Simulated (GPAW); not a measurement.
# S K ELNES/XANES of Ag3SI (Pm-3m) from DFT, part 3 of 3

Aim: the near-edge shape at the S K edge of Ag3SI (Pm-3m), and what the core hole does to it.

GPAW 26.7.0; X-ray absorption from dipole matrix elements to empty bands, plane-wave PAW LDA.

So far. Step 5 (Spectrum with FCH, S atom 5): The hole costs E(hole) − E(ground) = 2468.75 eV, and the lowest empty level of the hole cell on the spectrum's mesh lies at 5.11 eV, which puts the zero at 2473.86 eV. One term is added: -16.82 eV, since the hole is spin-paired here and a spin-polarised one costs that much less in the free atom (computed apart). The photon energy is then 2457.04 eV.

## Step 8: Spectrum with FCH, S atom 5

A smaller cell brings the holes closer; here they are 4.9 Å apart.

Changed against the first core-hole run: supercell atoms from 10 to 5.

The input, xas.py:

```python
import numpy as np
from ase import Atoms
from ase.parallel import parprint, paropen
from gpaw import GPAW, PW, FermiDirac, Mixer, MixerDif, setup_paths
from gpaw.test import gen
setup_paths.insert(0, '.')
gen('S', name='fch1s', xcname='LDA', corehole=(1, 0, 1), write_xml=True)
from gpaw.mpi import world
world.barrier()

atoms = Atoms('IAg3S',
    cell=[[4.89, 0, 0],
     [0, 4.89, 0],
     [0, 0, 4.89]],
    scaled_positions=[[0, 0, 0],
     [0.5, 0, 0.5],
     [0, 0.5, 0.5],
     [0.5, 0.5, 0],
     [0.5, 0.5, 0.5]],
    pbc=True)
atoms.calc = calc = GPAW(legacy_gpaw=True, mode=PW(430, force_complex_dtype=True), xc='LDA', setups={4: 'fch1s'},
    kpts={'size': (4, 4, 4), 'gamma': True}, occupations=FermiDirac(0.02),
    charge=0, mixer=Mixer(0.1, 5, 50), maxiter=150,
    convergence={'density': 0.0001, 'eigenstates': 1e-6}, txt='scf.txt')
energy = atoms.get_potential_energy() + calc.get_reference_energy()
ef = calc.get_fermi_level()
out = dict(energy=energy, fermi=ef, forces=atoms.get_forces().tolist())
parprint(f'all-electron energy {energy:.4f} eV, Fermi level {ef:.4f} eV')
ev = np.array([[calc.get_eigenvalues(k, s) for k in range(len(calc.get_ibz_k_points()))] for s in range(calc.get_number_of_spins())])
out['homo'], out['lumo'], out['counts'] = ev[ev < ef].max(), ev[ev > ef].min(), sorted(set((ev < ef).sum((0, 2)).tolist()))
out['filled'] = (ev[:, 0] < ef).sum(1).tolist()

from ase.units import Ha
from gpaw.xas import dipole_matrix_elements
nb = int(calc.get_number_of_electrons() / 2) + 73
top, nb = nb, nb + 8 + nb // 12
nscf = calc.fixed_density(kpts={'size': (5, 5, 5), 'gamma': True}, nbands=nb,
    convergence={'bands': top, 'eigenstates': 1e-5}, maxiter=60, txt='nscf.txt')
cell = atoms.cell.array
ops = [cell.T @ U.T @ np.linalg.inv(cell.T) for U in nscf.wfs.kd.symmetry.op_scc]
filled = [32]  # bands filled in the ground state, by spin
E = np.arange(-6, 34, 0.1)
fwhm = np.interp(E, [4, 25], [0.9, 3.5])
Y, X, zero, highest = 0, 0, 1e9, 1e9
for spin in range(nscf.get_number_of_spins()):
    wfs = nscf.wfs
    A = dipole_matrix_elements(wfs.setups[4])
    eps = np.zeros((wfs.kd.nibzkpts, nb))
    d = np.zeros((3, A.shape[1], wfs.kd.nibzkpts, nb), complex)
    for kpt in wfs.kpt_u:
        if kpt.s == spin and 4 in kpt.P_ani:
            eps[kpt.k] = kpt.eps_n * Ha
            d[:, :, kpt.k] = (kpt.weight * wfs.nspins / 2) ** 0.5 * np.inner(A, kpt.P_ani[4])
    world.sum(eps)
    world.sum(d)
    T = np.einsum('amkn,bmkn->abkn', d, d.conj()).real
    T = sum(np.einsum('ai,ijkn,bj->abkn', R, T, R) for R in ops) / len(ops)
    empty = np.ones_like(eps, bool) & (np.arange(nb) >= filled[spin])
    zero, highest = min(zero, eps[empty].min()), min(highest, eps[:, top - 1].min())
    lines = [(eps, T, empty)] if spin == 0 else lines + [(eps, T, empty)]
for eps, T, empty in lines:
    f = np.einsum('aakn->akn', T).reshape(3, -1)
    x = eps.ravel() - zero
    w = np.interp(x, E, fwhm) / 2.35482
    g = np.exp(-0.5 * ((E[:, None] - x) / w) ** 2) / (w * (2 * np.pi) ** 0.5)
    Y = Y + (f * empty.ravel()) @ g.T
    X = X + (f * ~empty.ravel()) @ g.T
out.update(E=E.round(2).tolist(), xas=Y.tolist(), xes=X.tolist(), zero=zero, valid=highest - zero, nk=len(eps), nb=nb)
for i in range(0, len(E), 10):
    parprint(f'{E[i]:7.2f}', *(f'{v:10.3e}' for v in Y[:, i]))
import json
with paropen('out.json', 'w') as f:
    json.dump(out, f)
```

Command:

```
> OMP_NUM_THREADS=1 mpirun -n 4 gpaw python xas.py
```

Numbers of over 12 decimals in the logs are rounded to 6 here.

The log of the run:

```text
Input parameters:
  convergence: {density: 0.0001,
                eigenstates: 1e-06}
  kpts: {gamma: True,
         size: (4, 4, 4)}
  maxiter: 150
  mixer: {backend: pulay,
          beta: 0.1,
          method: separate,
          nmaxold: 5,
          weight: 50}
  mode: {ecut: 430.0,
         force_complex_dtype: True,
         name: pw}
  occupations: {fixmagmom: False,
                name: fermi-dirac,
[...]
*p    :     0.277888
*d    :     0.000000
--------------------------------

Diagonalizing with gridspacing h=0.050

state   all-electron     PAW
-------------------------------
3s:      -1.141348    -1.142157
3p:      -0.722112    -0.722797
*d:                   -0.153507
*f:                   -0.016109
-------------------------------
all-electron energy -635150.9736 eV, Fermi level 4.5991 eV
[...]
32.00  2.629e-06  2.629e-06  2.629e-06
  33.00  2.706e-06  2.706e-06  2.706e-06
[key lines of the parts left out:]
Converged after 14 iterations.
Dipole moment: (-0.000000, -0.000000, -0.000000) |e|*Ang
Free energy:    -34.337552
Fermi level: 4.59909
```

It took 20 s on 4 MPI ranks of Arm Neoverse V2, shared host; peak memory 0.21 GiB.

| E (eV) | first run | this run |
| --- | --- | --- |
| -2.0 | 0.00 | 0.00 |
| -1.0 | 0.00 | 0.00 |
| 0.0 | 0.01 | 0.00 |
| 1.0 | 0.15 | 0.16 |
| 2.0 | 0.90 | 0.61 |
| 3.0 | 1.92 | 1.94 |
| 4.0 | 2.49 | 2.56 |
| 5.0 | 2.27 | 1.57 |
| 6.0 | 0.53 | 0.87 |
| 7.0 | 0.77 | 0.94 |
| 8.0 | 0.91 | 1.11 |
| 9.0 | 0.90 | 0.88 |
| 10.0 | 1.00 | 0.92 |
| 11.0 | 0.93 | 0.92 |
| 12.0 | 1.04 | 1.18 |
| 13.0 | 1.22 | 1.37 |
| 14.0 | 1.11 | 1.11 |
| 15.0 | 0.85 | 0.82 |
| 16.0 | 0.60 | 0.66 |
| 17.0 | 0.56 | 0.59 |
| 18.0 | 0.64 | 0.63 |
| 19.0 | 0.74 | 0.73 |
| 20.0 | 0.82 | 0.82 |
| 21.0 | 0.88 | 0.88 |
| 22.0 | 0.92 | 0.90 |
| 23.0 | 0.92 | 0.90 |
| 24.0 | 0.91 | 0.90 |
| 25.0 | 0.88 | 0.91 |
| 26.0 | 0.84 | 0.88 |
| 27.0 | 0.81 | 0.83 |
| 28.0 | 0.80 | 0.79 |
| 29.0 | 0.85 | 0.82 |
| 30.0 | 0.91 | 0.91 |
| 31.0 | 0.96 | 0.98 |
| 32.0 | 1.02 | 1.02 |

The scaled spectrum changes by 18 % r.m.s. The highest intensity below 16 eV goes from 4.6 eV (2.58) to 3.7 eV (2.77).

The photon energy of the zero moves by -0.41 eV.

## Step 9: What the core hole does

Both curves are counted from their own zero, so only the shift of weight within the empty states shows.

| E (eV) | no hole | FCH |
| --- | --- | --- |
| -2.0 | 0.00 | 0.00 |
| -1.0 | 0.00 | 0.00 |
| 0.0 | 0.01 | 0.01 |
| 1.0 | 0.28 | 0.15 |
| 2.0 | 1.15 | 0.90 |
| 3.0 | 1.08 | 1.92 |
| 4.0 | 2.41 | 2.49 |
| 5.0 | 2.37 | 2.27 |
| 6.0 | 0.68 | 0.53 |
| 7.0 | 0.96 | 0.77 |
| 8.0 | 1.09 | 0.91 |
| 9.0 | 0.83 | 0.90 |
| 10.0 | 0.88 | 1.00 |
| 11.0 | 0.91 | 0.93 |
| 12.0 | 1.24 | 1.04 |
| 13.0 | 1.28 | 1.22 |
| 14.0 | 1.04 | 1.11 |
| 15.0 | 0.82 | 0.85 |
| 16.0 | 0.67 | 0.60 |
| 17.0 | 0.60 | 0.56 |
| 18.0 | 0.63 | 0.64 |
| 19.0 | 0.69 | 0.74 |
| 20.0 | 0.74 | 0.82 |
| 21.0 | 0.80 | 0.88 |
| 22.0 | 0.82 | 0.92 |
| 23.0 | 0.83 | 0.92 |
| 24.0 | 0.84 | 0.91 |
| 25.0 | 0.81 | 0.88 |
| 26.0 | 0.75 | 0.84 |
| 27.0 | 0.70 | 0.81 |
| 28.0 | 0.69 | 0.80 |
| 29.0 | 0.73 | 0.85 |
| 30.0 | 0.80 | 0.91 |
| 31.0 | 0.84 | 0.96 |
| 32.0 | 0.88 | 1.02 |

With each curve scaled to its own mean, the area from −2 to 6 eV with the hole is 8.0 against 7.6, and the centre of weight from −1 to 20 eV moves by -0.1 eV (first and strongest maxima below 20 eV: 2.3 eV (1.22), 4.6 eV (2.89) and 12.5 eV (1.33) without the hole, 4.6 eV (2.58), 10.1 eV (1.00) and 13.1 eV (1.22) with it); the shape changes all the same, by 19 % r.m.s.

## Step 10: Results

```
absorber and edge                               : S K, atom 5 of the ground-state input (counted from 1)
surroundings                                    : 6 Ag at 2.44 Å (octahedral, site symmetry m-3m)
highest intensity below 16 eV                   : 4.6 eV above the zero, height 2.58
photon energy of the zero, with the added terms : 2457.0 eV (raw 2473.9 eV; LDA puts this hole about 9 eV below PBE, itself good to a few eV)
```

The S K edge of atom 5, with 6 Ag at 2.44 Å (octahedral, site symmetry m-3m), has its highest intensity of the first 16 eV at 4.6 eV above the zero, near 2462 eV in photon energy (LDA puts this hole about 9 eV below PBE, itself good to a few eV), 2.6 times the mean level of the first 20 eV (Gaussian full width 0.9 eV up to 4 eV, rising linearly to 3.5 eV at 25 eV). With each curve scaled to its own mean, the area from −2 to 6 eV with the hole is 8.0 against 7.6, and the centre of weight from −1 to 20 eV moves by -0.1 eV (first and strongest maxima below 20 eV: 2.3 eV (1.22), 4.6 eV (2.89) and 12.5 eV (1.33) without the hole, 4.6 eV (2.58), 10.1 eV (1.00) and 13.1 eV (1.22) with it); the shape changes all the same, by 19 % r.m.s. The neutral-cell energy with a spin-polarised hole lies +1.1 eV from the charged-cell zero, a gap made of the charged-cell error and of where the added electron settles. Changing the supercell atoms from 10 to 5 alters the shape by 18 % r.m.s., a modest effect on the whole. The mesh is coarse (0.26 Å⁻¹ between points), so small maxima may be mesh ripples. The structure is a published determination, not relaxed.

[Banner, clock and machine lines of the logs are left out without a mark of their own.]

[Logs are printed without paths, hosts, clocks, repeated set-up lines and the standing remarks that a program may print on its own settings, such as how far it seeks lower states.]

[Hosts, paths, dates, database ids (printed as entryN), source tags and the programs' standing remarks are cut or masked in the printed files.]

[Lists of maxima count a maximum above −3 eV only where it reaches 4 % of the highest in the window and stands out from its surroundings by 2 % of it (1.5 % where it reaches 55 %); shoulders and weaker maxima are passed over, and of the rest the first, up to two pre-edge ones and the few strongest are named.]
